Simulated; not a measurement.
## V_Br (−1) in a 40-atom cell of CsCaBr3 (Pm-3m)

Wanted: the geometry of V_Br at charge −1 in CsCaBr3 (Pm-3m), and the states that it brings. We take a cell of 40 host atoms with 1 Br taken out.

Program: an electronic-structure code. Level of theory: plane-wave PAW DFT, PBEsol; relaxation of all atoms of a supercell at fixed charge in a uniform background. Results are calculated unless marked as measured.

## Step 1: Starting point

The cell holds 39 atoms: 8 Cs, 8 Ca and 23 Br. Cell: a = 11.275 Å, b = 11.275 Å, c = 11.275 Å, α = 90.0°, β = 90.0°, γ = 90.0°. It derives from CsCaBr3 (space group Pm-3m). Nearest the centre at fractional (0.215, 0.500, 0.279): Ca2 at 2.86 Å, Ca12 at 2.87 Å, Cs15 at 3.61 Å, Cs35 at 3.86 Å, Cs11 at 3.89 Å, Br23 at 4.02 Å, Br13 at 4.03 Å, Br10 at 4.03 Å. The cell carries charge −1.

Known beforehand: the electronic dielectric constant, 3.15, and the static one, 14.79, computed on the host (DFPT, PBEsol).

The cell's shortest repeat is 11.3 Å. The defect is built on the structure that the defect-free cell relaxes to from random displacements, which lies below the symmetric one at these k-points.

## Step 2: Relaxing the atoms, PBEsol

Each atom starts 0.05 Å or so off its site in a random direction. Forces are taken at the zone centre alone. The cell holds 1 electron more than the neutral one, with a uniform background that keeps it neutral on the whole.

Input file qm1.relax/input.yaml:

```yaml
crystal:
  lattice:
    - [11.27549481, 0.0, 0.0]
    - [0.0, 11.27549481, 0.0]
    - [0.0, 0.0, 11.27549481]
  atoms:
    - { symbol: Cs, position: [0.024894, -0.015227, 2.3e-05] }
    - { symbol: Ca, position: [0.24978, 0.249857, 0.250126] }
    - { symbol: Br, position: [0.284757, -0.000151, 0.220533] }
    - { symbol: Br, position: [-0.000207, 0.215271, 0.221366] }
    - { symbol: Br, position: [0.275178, 0.280103, 7.0e-06] }
    - { symbol: Cs, position: [-0.024914, 0.015543, 0.499983] }
    - { symbol: Ca, position: [0.249782, 0.249851, 0.749886] }
    - { symbol: Br, position: [0.284832, -0.000156, 0.779461] }
    - { symbol: Br, position: [-0.000206, 0.215179, 0.778637] }
    - { symbol: Br, position: [0.223655, 0.218823, 0.500007] }
    - { symbol: Cs, position: [0.015327, 0.476114, 0.0] }
    - { symbol: Ca, position: [0.250192, 0.749877, 0.250038] }
    - { symbol: Br, position: [0.215448, 0.499894, 0.279469] }
    - { symbol: Br, position: [0.000208, 0.784699, 0.279118] }
    - { symbol: Br, position: [0.220181, 0.723151, 1.0e-06] }
    - { symbol: Cs, position: [-0.015491, 0.523944, 0.499987] }
    - { symbol: Ca, position: [0.250182, 0.749877, 0.749962] }
    - { symbol: Br, position: [0.215386, 0.499887, 0.720544] }
    - { symbol: Br, position: [0.000198, 0.784774, 0.72088] }
    - { symbol: Br, position: [0.280666, 0.775998, 0.499999] }
    - { symbol: Cs, position: [0.515779, -0.023933, 1.4e-05] }
    - { symbol: Ca, position: [0.749813, 0.250144, 0.249962] }
    - { symbol: Br, position: [0.71531, 0.000162, 0.279414] }
    - { symbol: Br, position: [0.499729, 0.284653, 0.278701] }
    - { symbol: Br, position: [0.719861, 0.223862, 1.0e-06] }
    - { symbol: Cs, position: [0.484426, 0.023896, 0.499974] }
    - { symbol: Ca, position: [0.749819, 0.250149, 0.750039] }
    - { symbol: Br, position: [0.715225, 0.00017, 0.720578] }
    - { symbol: Br, position: [0.49973, 0.284708, 0.721342] }
    - { symbol: Br, position: [0.779237, 0.277029, 0.499999] }
    - { symbol: Cs, position: [0.523238, 0.484347, 2.3e-05] }
    - { symbol: Ca, position: [0.750223, 0.750141, 0.249878] }
    - { symbol: Br, position: [0.784571, 0.500105, 0.220557] }
    - { symbol: Br, position: [0.500274, 0.715375, 0.220849] }
    - { symbol: Br, position: [0.776772, 0.781133, -9.0e-06] }
    - { symbol: Cs, position: [0.476691, 0.515337, 0.500006] }
    - { symbol: Ca, position: [0.750209, 0.750153, 0.750106] }
    - { symbol: Br, position: [0.784625, 0.500113, 0.779404] }
    - { symbol: Br, position: [0.500267, 0.715295, 0.779142] }
    - { symbol: Br, position: [0.724356, 0.719853, 0.49999] }
  supercell: [1, 1, 1]
  defects: [{ vacancy: 12 }]
total_charge: -1
basis:
  ecutwfc: 420
  xc_grid: 2
hamiltonian:
  xc: pbesol
kpoints:
  mp_grid: { grid: [1, 1, 1] }
scf:
  occupations: { method: fixed }
  max_iter: 100
output:
  forces: true
  charged_corrections:
    epsilon: 3.15
    static_epsilon: 14.79
    defect_position: [0.215448, 0.499894, 0.279469]
relax:
  f_tol: 0.02
  max_steps: 60
  random_displacement: { amplitude: 0.05, seed: 218 }
checkpoint:
  write: "../qm1.relax.run"
  compress: false
  write_wavefunctions: true
  write_every: 100000
```

Launch:

```sh
dft run input.yaml --threads 4 --pin off --max-ram 9420MiB --backend cpu --events-out ev --progress --plain --runs-dir out
```

Numbers of over 12 decimals in the logs are rounded to 6 here.

Output:

```text
[... repeated set-up lines and file paths are left out, and long positions are rounded to six places ...]
Engine: dft, aarch64-unknown-linux-gnu
Pseudopotentials: kind: paw
Pseudopotential: Cs, paw, valence charge 9, recommended cutoff 420 eV (normal), Cs.paw
Pseudopotential: Ca, paw, valence charge 10, recommended cutoff 420 eV (normal), Ca.paw
Pseudopotential: Br, paw, valence charge 7, recommended cutoff 420 eV (normal), Br.paw
Functional definition: PBEsol
  exchange = pbesol_x
  correlation = pbesol_c
Crystal: 39 atoms, lattice volume = 1433.530 Å³
Basis set: ecut = 420 eV, 28113 PW (Γ), exchange–correlation on 160×160×160 points (8 copies of the dense FFT grid, shifted against one another)
Bands: 196, of which v1, the nominal top of the filled ones, is band 157 counted from 1 (156 counted from 0)
Symmetry: 1 space group operations
k-points: 1
Non-local potential: Cs, projectors of the file, l = 0: 3, l = 1: 2, l = 2: 2, l = 3: 2
Non-local potential: Ca, projectors of the file, l = 0: 3, l = 1: 2, l = 2: 2
Non-local potential: Br, projectors of the file, l = 0: 2, l = 1: 2, l = 2: 2
PAW form: soft (Blöchl's): semilocal exchange-correlation on the pseudo side does not see the compensation charge
PAW frozen core: Cs, regenerated for the run's functional, and the local potential with it (the file was generated under x = pbe(κ = 0.804, μ = 0.219515), c = pbe(β = 0.066725))
PAW frozen core: Ca, regenerated for the run's functional, and the local potential with it (the file was generated under x = pbe(κ = 0.804, μ = 0.219515), c = pbe(β = 0.066725))
PAW frozen core: Br, regenerated for the run's functional, and the local potential with it (the file was generated under x = pbe(κ = 0.804, μ = 0.219515), c = pbe(β = 0.066725))
PAW one-centre angular grid: Cs, 194 points (default); XC on 64 Gauss nodes
PAW one-centre angular grid: Ca, 110 points (default); XC on 64 Gauss nodes
PAW one-centre angular grid: Br, 110 points (default); XC on 64 Gauss nodes
Initial density: superposition of atomic densities (neutral atoms scaled as one to the charged cell's electrons: chi_scale 0, normalization atom), corrected by the library's trained network
Initial wavefunctions: pseudopotential atomic-orbital guess
Functional: x = pbesol(κ = 0.804, μ = 0.123457), c = pbesol(β = 0.046)
SCF iter   1: F=—  HF=-122044.974038 eV  |F-HF|=—  |Δ(HF+E_count)|=         —  Δρ=6.17e-3  dr2=4.54e0  ethr=1.77e-3  ⟨swp⟩=11.0  Hψ=654  notcnv=0  defer=38
preconditioner: auto → Resta (q_TF=auto, 2.118 Å⁻¹)  ε∞=3.3  [insulator: Δε(μ)=1.579 eV  Ē_g=8.796 eV  n_scr=250 (ndim 8)  ℏωp=13.4 eV  f_vac=0.045  ε∞_Penn≈3.3]
SCF iter   2: F=—  HF=-122044.170450 eV  |F-HF|=—  |Δ(HF+E_count)|=   8.04e-1  Δρ=3.49e-3  dr2=1.29e0  ethr=1.44e-3  ⟨swp⟩=10.0  Hψ=685  notcnv=0  defer=37
SCF iter   3: F=—  HF=-122043.992802 eV  |F-HF|=—  |Δ(HF+E_count)|=   1.78e-1  Δρ=1.60e-3  dr2=3.07e-1  ethr=4.12e-4  ⟨swp⟩=7.0  Hψ=585  notcnv=0  defer=39
SCF iter   4: F=—  HF=-122043.966764 eV  |F-HF|=—  |Δ(HF+E_count)|=   2.60e-2  Δρ=8.58e-4  dr2=1.12e-1  ethr=9.78e-5  ⟨swp⟩=8.0  Hψ=322  notcnv=0  defer=37
SCF iter   5: F=—  HF=-122043.957368 eV  |F-HF|=—  |Δ(HF+E_count)|=   9.40e-3  Δρ=5.55e-4  dr2=5.37e-2  ethr=3.55e-5  ⟨swp⟩=4.0  Hψ=259  notcnv=0  defer=37
SCF iter   6: F=—  HF=-122043.949457 eV  |F-HF|=—  |Δ(HF+E_count)|=   7.91e-3  Δρ=2.24e-4  dr2=9.54e-3  ethr=1.71e-5  ⟨swp⟩=5.0  Hψ=263  notcnv=0  defer=37
SCF iter   7: F=—  HF=-122043.946350 eV  |F-HF|=—  |Δ(HF+E_count)|=   3.11e-3  Δρ=2.25e-5  dr2=2.06e-5  ethr=3.04e-6  ⟨swp⟩=6.0  Hψ=299  notcnv=0  defer=37
SCF iter   8: F=-122043.946345 eV  HF=-122043.946348 eV  |F-HF|=2.96e-6  |Δ(HF+E_count)|=   2.15e-6  Δρ=9.52e-6  dr2=5.20e-6  ethr=3.18e-9  ⟨swp⟩=11.0  Hψ=932  notcnv=0
SCF 1 converged in 8 iterations: F = -122043.946345 eV  dr2 = 5.20e-6
  greatest PAW one-centre occupation: 0.996 electrons in one spin orbital (limit 2), on the Ca atom at site 1 (counted from 0), in its partial waves of l = 0
relax step   1: F+E_penalty+E_count = -122043.94634506 eV  Δ(F+E_penalty+E_count) = +0.000e0 eV  max|allowed force component| = 3.873e-1 eV/Å  Δτ_max = 0.0000 Å  (8 SCF iters, dr2 threshold 1.00e-5 eV, accepted)
[...]
relax step   2: F+E_penalty+E_count = -122044.11145501 eV  Δ(F+E_penalty+E_count) = -1.651e-1 eV  max|allowed force component| = 1.856e-1 eV/Å  Δτ_max = 0.1085 Å  (5 SCF iters, dr2 threshold 9.38e-6 eV, accepted)
relax step   3: F+E_penalty+E_count = -122044.17273356 eV  Δ(F+E_penalty+E_count) = -6.128e-2 eV  max|allowed force component| = 7.184e-2 eV/Å  Δτ_max = 0.1021 Å  (6 SCF iters, dr2 threshold 2.15e-6 eV, accepted)
relax step   4: F+E_penalty+E_count = -122044.18906595 eV  Δ(F+E_penalty+E_count) = -1.633e-2 eV  max|allowed force component| = 8.566e-2 eV/Å  Δτ_max = 0.1834 Å  (6 SCF iters, dr2 threshold 7.73e-7 eV, accepted)
relax step   5: F+E_penalty+E_count = -122044.19875032 eV  Δ(F+E_penalty+E_count) = -9.684e-3 eV  max|allowed force component| = 3.731e-2 eV/Å  Δτ_max = 0.0555 Å  (5 SCF iters, dr2 threshold 1.10e-6 eV, accepted)
relax step   6: F+E_penalty+E_count = -122044.20270970 eV  Δ(F+E_penalty+E_count) = -3.959e-3 eV  max|allowed force component| = 1.528e-2 eV/Å  Δτ_max = 0.0217 Å  (6 SCF iters, accepted)
[...]
SCF converged after 6 iterations
Free energy (F): -122044.204818 eV
Harris-Foulkes:  -122044.204818 eV  (|F-HF|=4.04e-8)
Internal energy: -122044.204818 eV  (E = F + TS)
E sigma→0 (E₀):  -122044.204818 eV
Fermi energy:    5.913089 eV
--- Per-component energies (eV) ---
  E_band       = -2233.545614
  E_kinetic    = 6450.089112
  E_local      = -14930.818268  (includes V_loc(G=0)·N_el)
  E_nonlocal   = 2391.702389
  E_hartree    = 4801.585899
  E_xc         = -8505.658496
  E_vxc        = -4788.010926  (∫ρ·V_xc dr)
  E_paw        = -97226.845273  (= ΣΔE_a)
  E_vpaw       = -959.680786  (= ΣTr[D̂ρ^β])
  E_aug_tail   = -0.000058  (compensation charges beyond the density's cutoff)
  E_ewald      = -15028.485976
  E_core_change = 4.225853  (= ΣΔE_core)
  E_smearing   = -0.000000  (= −TS)
  E_closure    = -0.000000  (closes the sum)
  E_deformation_potential = -10.315441  (in the stress; not in F)
  Σ components = -122044.204818   (vs F -122044.204818, Δ=0.00e0)
--- Forces (eV/Å), atoms counted from 1 ---
  atom   1  Cs    -0.00265790     0.00048222    -0.00218831
  atom   2  Ca    -0.00124173     0.00019139     0.00389725
  atom   3  Br    -0.00740903    -0.00016132     0.00206093
  atom   4  Br     0.00407567    -0.00193402     0.00011616
  atom   5  Br    -0.00043419    -0.00266136    -0.00420023
  atom   6  Cs    -0.00149338    -0.00121243     0.00059782
  atom   7  Ca    -0.00132286     0.00020697    -0.00550776
  atom   8  Br    -0.00034338    -0.00109050     0.00135748
  atom   9  Br     0.00296530    -0.00208924     0.00242820
  atom  10  Br     0.00008469    -0.00052844    -0.00475200
  atom  11  Cs    -0.00543513     0.00096667     0.00285332
  atom  12  Ca    -0.00440995    -0.00247782     0.00296576
  atom  13  Br     0.00678813    -0.00049818    -0.00432189
  atom  14  Br    -0.00058502     0.00129678     0.00508396
  atom  15  Cs     0.00170332     0.00084415     0.00341950
  atom  16  Ca     0.00021815    -0.00159784     0.00185739
  atom  17  Br     0.00290069     0.00446603     0.00043356
  atom  18  Br    -0.00000165    -0.00085606    -0.00165952
  atom  19  Br    -0.00112432    -0.00018997     0.00303117
  atom  20  Cs     0.00297798    -0.00021943    -0.00078242
  atom  21  Ca    -0.00179124    -0.00247282     0.00227697
  atom  22  Br    -0.00232796     0.00555602    -0.00005397
  atom  23  Br     0.00333319    -0.00053402     0.00041457
  atom  24  Br    -0.00098061    -0.00157991     0.00213174
[...]
atom  32  Br    -0.00360076     0.00614074    -0.00115031
  atom  33  Br     0.00277481     0.00006040     0.00053627
  atom  34  Br     0.00216850     0.00024858    -0.00488547
  atom  35  Cs     0.00260463    -0.00326247    -0.00087472
  atom  36  Ca    -0.00028460    -0.00667351    -0.00063860
  atom  37  Br     0.00226318     0.00229769     0.00009290
  atom  38  Br    -0.00051873    -0.00019224    -0.00045096
  atom  39  Br    -0.00389853    -0.00180020    -0.00690849
  max |Σ_I F_I| component: 3.63e-5 eV/Å
--- Charged-cell corrections in eV (Makov–Payne, q = -1.000 e, ε = 14.790) ---
  F (periodic)     = -122044.204818  (uncorrected; the corrections below are reported, never added to it)
  E_corr1          = +0.122496  (monopole, q²α_M/2εL)
  F Makov-Payne    = -122044.082322  (F + E_corr1; no measured alignment; for a localised charge, not one spread in a band: unchecked)
  no potential alignment in this run, which stands beside a crystal: run the host's input off dft write-host-input, and read the two finished runs by dft place-levels (neither reads a slab, a wire or a sheet, whose cell leaves a vacuum)
--- Band table (eV) ---
  k-point 0: bands = ["-36.7466", "-36.7301", "-36.6923", "-36.6875", [... 188 left out ...] "8.4269", "8.4878", "8.5518", "8.5729"]
--- Relaxed structure (8 steps of the walk, 8 accepted, 0 SCFs on fresh bases) ---
  F+E_penalty+E_count = -122044.20481805 eV   max|allowed force component| = 7.409e-3 eV/Å
  atoms:
    - { symbol: Cs, position: [0.031035, -0.011894, 0.009628] }
    - { symbol: Ca, position: [0.248394, 0.274622, 0.251191] }
    - { symbol: Br, position: [0.267327, -0.000348, 0.239354] }
    - { symbol: Br, position: [-0.000881, 0.226803, 0.218151] }
    - { symbol: Br, position: [0.281398, 0.259654, -0.000549] }
    - { symbol: Cs, position: [-0.012755, 0.013933, 0.492268] }
    - { symbol: Ca, position: [0.249196, 0.249392, 0.749911] }
    - { symbol: Br, position: [0.285947, -0.000642, 0.766080] }
    - { symbol: Br, position: [-0.000834, 0.213526, 0.783542] }
    - { symbol: Br, position: [0.217397, 0.236511, 0.500798] }
    - { symbol: Cs, position: [0.019406, 0.480951, 0.001352] }
    - { symbol: Ca, position: [0.249532, 0.725138, 0.250220] }
    - { symbol: Br, position: [0.000414, 0.774603, 0.275961] }
    - { symbol: Br, position: [0.226335, 0.733180, -0.001603] }
    - { symbol: Cs, position: [0.000478, 0.519275, 0.492154] }
    - { symbol: Ca, position: [0.250624, 0.749382, 0.748683] }
    - { symbol: Br, position: [0.214666, 0.499258, 0.733868] }
    - { symbol: Br, position: [0.000962, 0.786580, 0.722469] }
    - { symbol: Br, position: [0.277650, 0.763462, 0.499843] }
    - { symbol: Cs, position: [0.496575, -0.019522, 0.011709] }
    - { symbol: Ca, position: [0.750123, 0.250505, 0.248647] }
    - { symbol: Br, position: [0.723433, 0.000473, 0.285128] }
    - { symbol: Br, position: [0.500886, 0.276253, 0.282671] }
    - { symbol: Br, position: [0.711701, 0.219094, -0.001188] }
    - { symbol: Cs, position: [0.474927, 0.019794, 0.490832] }
    - { symbol: Ca, position: [0.749513, 0.249036, 0.748945] }
    - { symbol: Br, position: [0.713828, 9.35613094692737e-5, 0.708412] }
    - { symbol: Br, position: [0.499270, 0.282818, 0.716952] }
    - { symbol: Br, position: [0.787019, 0.281026, 0.499101] }
    - { symbol: Cs, position: [0.513063, 0.485055, 0.003214] }
    - { symbol: Ca, position: [0.751386, 0.750278, 0.248011] }
    - { symbol: Br, position: [0.775643, 0.500330, 0.211267] }
    - { symbol: Br, position: [0.501928, 0.725097, 0.223208] }
    - { symbol: Br, position: [0.773228, 0.794172, -0.001331] }
    - { symbol: Cs, position: [0.484045, 0.512858, 0.498794] }
    - { symbol: Ca, position: [0.750792, 0.751294, 0.749365] }
    - { symbol: Br, position: [0.781541, 0.500026, 0.784523] }
    - { symbol: Br, position: [0.500790, 0.715363, 0.777986] }
    - { symbol: Br, position: [0.732569, 0.713291, 0.498825] }
```

The job ended after 41 s (4 threads of Arm Neoverse V1, shared host; peak memory 1.3 GiB; 2.6 min of CPU time).

The steps of the relaxation:

```csv
step,energy less that of the first step (eV),largest force component (eV/Å)
1,0.0000,0.3873
2,-0.1651,0.1856
3,-0.2264,0.0718
4,-0.2427,0.0857
5,-0.2524,0.0373
6,-0.2564,0.0153
7,-0.2579,0.0092
8,-0.2585,0.0074
```

The atoms that moved most (Å, from the sites as typed, ahead of the random displacement):

| atom | dx | dy | dz | length |
| --- | --- | --- | --- | --- |
| Br3 | -0.195 | -0.002 | 0.213 | 0.289 |
| Ca2 | -0.014 | 0.279 | 0.013 | 0.280 |
| Ca12 | -0.006 | -0.279 | 0.003 | 0.279 |
| Cs20 | -0.215 | 0.050 | 0.132 | 0.257 |
| Br5 | 0.072 | -0.231 | -0.006 | 0.242 |
| Br10 | -0.069 | 0.199 | 0.010 | 0.211 |
| Cs15 | 0.182 | -0.053 | -0.088 | 0.209 |
| Cs6 | 0.139 | -0.018 | -0.086 | 0.165 |

The relaxed structure:

```xyz
39
Lattice="11.2755 0.0000 0.0000 0.0000 11.2755 0.0000 0.0000 0.0000 11.2755" Properties=species:S:1:pos:R:3 pbc="T T T"
Cs    0.3499   -0.1341    0.1086
Ca    2.8008    3.0965    2.8323
Br    3.0142   -0.0039    2.6988
Br   -0.0099    2.5573    2.4598
Br    3.1729    2.9277   -0.0062
Cs   -0.1438    0.1571    5.5506
Ca    2.8098    2.8120    8.4556
Br    3.2242   -0.0072    8.6379
Br   -0.0094    2.4076    8.8348
Br    2.4513    2.6668    5.6467
Cs    0.2188    5.4230    0.0152
Ca    2.8136    8.1763    2.8214
Br    0.0047    8.7340    3.1116
Br    2.5520    8.2670   -0.0181
Cs    0.0054    5.8551    5.5493
Ca    2.8259    8.4497    8.4418
Br    2.4205    5.6294    8.2747
Br    0.0109    8.8691    8.1462
Br    3.1306    8.6084    5.6360
Cs    5.5991   -0.2201    0.1320
Ca    8.4580    2.8246    2.8036
Br    8.1571    0.0053    3.2150
Br    5.6477    3.1149    3.1873
Br    8.0248    2.4704   -0.0134
Cs    5.3550    0.2232    5.5344
Ca    8.4511    2.8080    8.4447
Br    8.0488    0.0011    7.9877
Br    5.6295    3.1889    8.0840
Br    8.8740    3.1687    5.6276
Cs    5.7850    5.4692    0.0362
Ca    8.4723    8.4598    2.7964
Br    8.7458    5.6415    2.3821
Br    5.6595    8.1758    2.5168
Br    8.7185    8.9547   -0.0150
Cs    5.4578    5.7827    5.6241
Ca    8.4656    8.4712    8.4495
Br    8.8123    5.6380    8.8459
Br    5.6467    8.0661    8.7722
Br    8.2601    8.0427    5.6245
```

The largest force component ends at 0.0074 eV/Å, within the tolerance of 0.02 eV/Å. The energy fell by 0.26 eV, counted from the randomly displaced start.

Neighbours of the ideal centre at the end:

```csv
atom,distance (Å)
Ca2,2.587
Ca12,2.590
Cs15,3.417
Cs11,3.843
Br10,3.879
Cs35,3.913
Br13,3.934
Br19,3.937
Br4,3.989
```

## Step 3: A series in grids and precision

Input file qm1.x1r4auto/input.yaml:

```yaml
crystal:
  checkpoint: "../qm1.relax.run"
  host: checkpoint
total_charge: -1
basis:
  ecutwfc: 420
  xc_grid: 1
  ecutrho_ratio: 4
  precision: auto
hamiltonian:
  xc: pbesol
kpoints:
  mp_grid: { grid: [1, 1, 1] }
scf:
  occupations: { method: fixed }
  max_iter: 100
output:
  forces: true
  charged_corrections:
    epsilon: 3.15
    static_epsilon: 14.79
    defect_position: [0.215448, 0.499894, 0.279469]
  eigenvalues: true
checkpoint:
  write: "../qm1.x1r4auto.run"
  compress: false
  write_wavefunctions: false
  write_every: 100000
```

Single points on the same structure, on Arm Neoverse V1, shared host:

```csv
setting,threads,energy less the last (eV),largest force (eV/Å),SCF cycles,time,peak memory (GiB)
xc_grid 1 ecutrho_ratio 4 precision auto,4,0.0016,0.007,10,9.5 s,1.2
xc_grid 2 ecutrho_ratio 4 precision auto,4,0.0022,0.007,10,10 s,1.3
xc_grid 3 ecutrho_ratio 4 precision auto,4,0.0022,0.007,10,11 s,1.6
xc_grid 2 ecutrho_ratio 6 precision auto,4,0.0022,0.007,10,11 s,1.6
xc_grid 2 ecutrho_ratio 9 precision auto,4,0.0022,0.007,10,13 s,2.3
xc_grid 2 ecutrho_ratio 4 precision f64,4,0.0022,0.007,10,16 s,1.1
xc_grid 1 ecutrho_ratio 3 precision auto,4,0.0000,0.008,10,8.8 s,1.1
```

## Step 4: What came out

| Quantity | Value |
| --- | --- |
| charge | −1 |
| total moment | none, the run has no spin polarisation |
| energy gained in the first finished relaxation of this state as set up | 0.26 eV, from the randomly displaced start |
| largest displacement from the ideal sites | 0.29 Å |
| atoms nearest to the centre | Ca 2.59, Ca 2.59, Cs 3.42, Cs 3.84, Br 3.88, Cs 3.91, Br 3.93, Br 3.94 Å |

At charge −1 the cell relaxes by 0.26 eV from its start (a figure that depends in part on that start) in its first finished relaxation; after the last one (PBEsol) atoms stand up to 0.29 Å from the ideal sites. The energy fell by 0.258 eV from the randomly displaced start; against the sites as typed, Br3 ends farthest off, by 0.29 Å. Atoms in the farther half of the cell moved by 0.11 Å (median): the host may distort by itself, the coarse k-points may move its atoms, or the cell is too small for the defect's strain, so these moves and energies may not be those of an isolated defect. The character of the states at the filling edge was not obtained, because no run with that analysis finished for this charge. Limits: sampling at the zone centre alone can move energies of charged and open-shell states by tenths of an eV or more in cells of this size; PBEsol makes the gap too small and tends to spread out bound carriers; spin–orbit coupling, which can matter with heavy atoms, is left out.

[Logs are printed without paths, hosts, clocks, repeated set-up lines and the standing remarks that a program may print on its own settings, such as how far it seeks lower states.]

[Hosts, paths, dates, database ids (printed as entryN), source tags and the programs' standing remarks are cut or masked in the printed files.]

[A defect's name tells the site on which it was built; relaxed atoms can leave that site.]

[For some hosts the program warned that the k-mesh of the response run may be too coarse for force constants and the static dielectric constant; such warnings are not shown here.]
